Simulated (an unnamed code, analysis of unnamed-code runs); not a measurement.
# Migration in CaSeO3 (P2_1/c): V_Ca hop (3.8 Å), charge 0, part 2 of 3

Wanted: path and barrier of a jump of Ca in CaSeO3 (P2_1/c) at charge 0. The case: V_Ca hop (3.8 Å), in a cell of 40 host atoms with 1 Ca taken out.

unnamed code; plane-wave PAW DFT, r2SCAN; nudged elastic band between two relaxed defect structures.

So far: Starting point; Relaxation of the start point, charge 0.

## (3) Relaxation of the end point, charge 0

Level of this step: plane-wave PAW DFT, r2SCAN; relaxation of all atoms of a defect supercell (unnamed code).

The end point is relaxed in the same cell and settings, so that the two energies compare.

Contents of q0.end/input.yaml:

```yaml
crystal:
  lattice:
    - [6.39837574, 6.79528022, -0.01026838]
    - [-6.39837574, 6.79528022, 0.01026838]
    - [-4.94075515, 0.0, 6.5249436]
  atoms:
    - { symbol: Ca, position: [0.3608041, 0.5109221, 0.12442367] }
    - { symbol: Ca, position: [0.8608041, 0.0109221, 0.12442367] }
    - { symbol: Ca, position: [0.639504, 0.488815, 0.875989] }
[... 6 atom lines left out ...]
    - { symbol: Se, position: [0.40377641, 0.75864813, 0.40235794] }
[... 1 atom line left out ...]
    - { symbol: Se, position: [0.09622359, 0.74135187, 0.59764206] }
    - { symbol: Se, position: [0.59622359, 0.24135187, 0.59764206] }
[... 1 atom line left out ...]
    - { symbol: Se, position: [0.50864813, 0.15377641, 0.09764206] }
[... 3 atom lines left out ...]
    - { symbol: O, position: [0.65659436, 0.2595043, 0.81289658] }
    - { symbol: O, position: [0.38566368, 0.29972367, 0.48099385] }
[... 7 atom lines left out ...]
    - { symbol: O, position: [0.38056157, 0.59147478, 0.56924733] }
[... 1 atom line left out ...]
    - { symbol: O, position: [0.45027633, 0.36433632, 0.98099385] }
[... 1 atom line left out ...]
    - { symbol: O, position: [0.34147478, 0.13056157, 0.93075267] }
[... 2 atom lines left out ...]
    - { symbol: O, position: [0.61433632, 0.70027633, 0.51900615] }
[... 1 atom line left out ...]
    - { symbol: O, position: [0.54972367, 0.63566368, 0.01900615] }
[... 1 atom line left out ...]
    - { symbol: O, position: [0.65852522, 0.86943843, 0.06924733] }
basis:
  ecutwfc: 500
  xc_grid: 2
hamiltonian:
  xc: r2scan
kpoints:
  mp_grid: { grid: [1, 1, 1] }
scf:
  occupations: { method: fermi_dirac, width: 0.01 }
  max_iter: 80
output:
  forces: true
relax:
  f_tol: 0.02
  max_steps: 70
  random_displacement: { amplitude: 0.03, seed: 6800 }
```

Run with:

```
$ dft run input.yaml --threads 4 --pin off --max-ram 7536MiB --backend cpu --events-out ev --progress --plain --runs-dir out
```

Numbers of over 12 decimals in the logs are rounded to 6 here.

Output:

```text
[...]
Crystal: 39 atoms, lattice volume = 566.703 Å³
Basis set: ecut = 500 eV, 14363 PW (Γ), exchange–correlation on 144×144×120 points (8 copies of the dense FFT grid, shifted against one another)
Bands: 210, of which v1, the nominal top of the filled ones, is band 171 counted from 1 (170 counted from 0)
Symmetry: 1 space group operations
k-points: 1
[...]
SCF iter   1: F=—  HF=-70229.848713 eV  |F-HF|=—  |Δ(HF+E_count)|=         —  Δρ=1.98e-2  dr2=3.35e0  dr2_τ=1.86e0  ethr=1.77e-3  ⟨swp⟩=6.0  Hψ=864  notcnv=0  defer=20
[...]
SCF iter  17: F=-70230.294993 eV  HF=-70230.294998 eV  |F-HF|=5.08e-6  |Δ(HF+E_count)|=   3.28e-6  Δρ=2.98e-5  dr2=6.82e-6  dr2_τ=4.89e-7  ethr=2.92e-9  ⟨swp⟩=3.0  Hψ=581  notcnv=0
SCF 1 converged in 17 iterations: F = -70230.294993 eV  dr2 = 6.82e-6
[...]
- { symbol: Se, position: [0.996200, 0.333913, 0.920239] }
    - { symbol: Se, position: [0.407591, 0.759983, 0.407408] }
    - { symbol: Se, position: [0.909269, 0.252761, 0.399123] }
    - { symbol: Se, position: [0.104743, 0.729431, 0.599745] }
    - { symbol: Se, position: [0.608006, 0.245388, 0.595982] }
    - { symbol: Se, position: [0.001879, 0.652715, 0.102298] }
    - { symbol: Se, position: [0.485219, 0.166146, 0.082020] }
    - { symbol: O, position: [-0.019963, 0.409321, 0.689472] }
    - { symbol: O, position: [0.521090, 0.904605, 0.695573] }
    - { symbol: O, position: [0.164306, 0.755008, 0.811220] }
    - { symbol: O, position: [0.676231, 0.267319, 0.810084] }
    - { symbol: O, position: [0.401846, 0.289895, 0.476773] }
    - { symbol: O, position: [0.893298, 0.798775, 0.482637] }
    - { symbol: O, position: [0.343495, 0.747421, 0.186982] }
    - { symbol: O, position: [0.836666, 0.230088, 0.184022] }
[...]
- { symbol: O, position: [0.052488, 0.126918, 0.025321] }
    - { symbol: O, position: [0.550124, 0.644177, 0.023828] }
    - { symbol: O, position: [0.168506, 0.357906, 0.076156] }
    - { symbol: O, position: [0.645649, 0.887497, 0.067487] }
[key lines of the parts left out:]
SCF converged after 10 iterations
Free energy (F): -70231.623412 eV
Fermi energy:    5.527108 eV
```

Elapsed: 1.7 min, on 4 threads of Arm Neoverse V2, shared host; peak memory 0.94 GiB; 6.4 min of CPU time.

Relaxation path:

```tsv
step	energy less that of the first step (eV)	largest force component (eV/Å)
1	0.0000	2.2189
2	-0.9823	1.2795
3	-1.2592	0.1969
4	-1.1639	0.3676
5	-1.3138	0.1994
6	-1.2998	0.6616
7	-1.3236	0.0329
8	-1.3253	0.0599
9	-1.3273	0.0331
10	-1.3280	0.0336
11	-1.3281	0.0252
12	-1.3278	0.0251
13	-1.3284	0.0068
```

Relaxation steps 4, 6, 12 were tried and not accepted.

The atoms that moved most (Å, from the sites as typed, ahead of the random displacement, the mean shift of all atoms taken out):

```tsv
atom	dx	dy	dz	length
O27	-0.327	0.039	-0.182	0.376
O32	-0.305	-0.101	0.020	0.322
O16	-0.218	-0.181	0.013	0.284
O34	0.165	-0.159	-0.022	0.231
O30	-0.109	0.067	0.181	0.222
O19	0.089	0.187	-0.022	0.208
Se15	-0.152	-0.075	-0.105	0.199
O20	0.187	0.044	-0.031	0.194
```

Neighbours of Ca3 at the end:

```tsv
atom	distance (Å)
O28	2.329
O33	2.367
O30	2.396
O19	2.414
O37	2.476
O23	2.495
O35	2.750
Se10	3.197
```

Numbers from this step:

| Quantity | Value |
| --- | --- |
| free energy | -70231.6234 eV |
| smearing term TS | 0.007474 eV |
| largest move from the ideal geometry of this structure, a common shift of the far atoms taken out | 0.3688 Å |

The relaxation gained 1.328 eV and ended with a largest force component of 0.0068 eV/Å. The end lies within 1 meV of the start.

(Part 2 of 3 ends here.)

[Logs are printed without paths, hosts, clocks, repeated set-up lines and the standing remarks that a program may print on its own settings, such as how far it seeks lower states.]

[Hosts, paths, dates, database ids (printed as entryN), source tags and the programs' standing remarks are cut or masked in the printed files.]
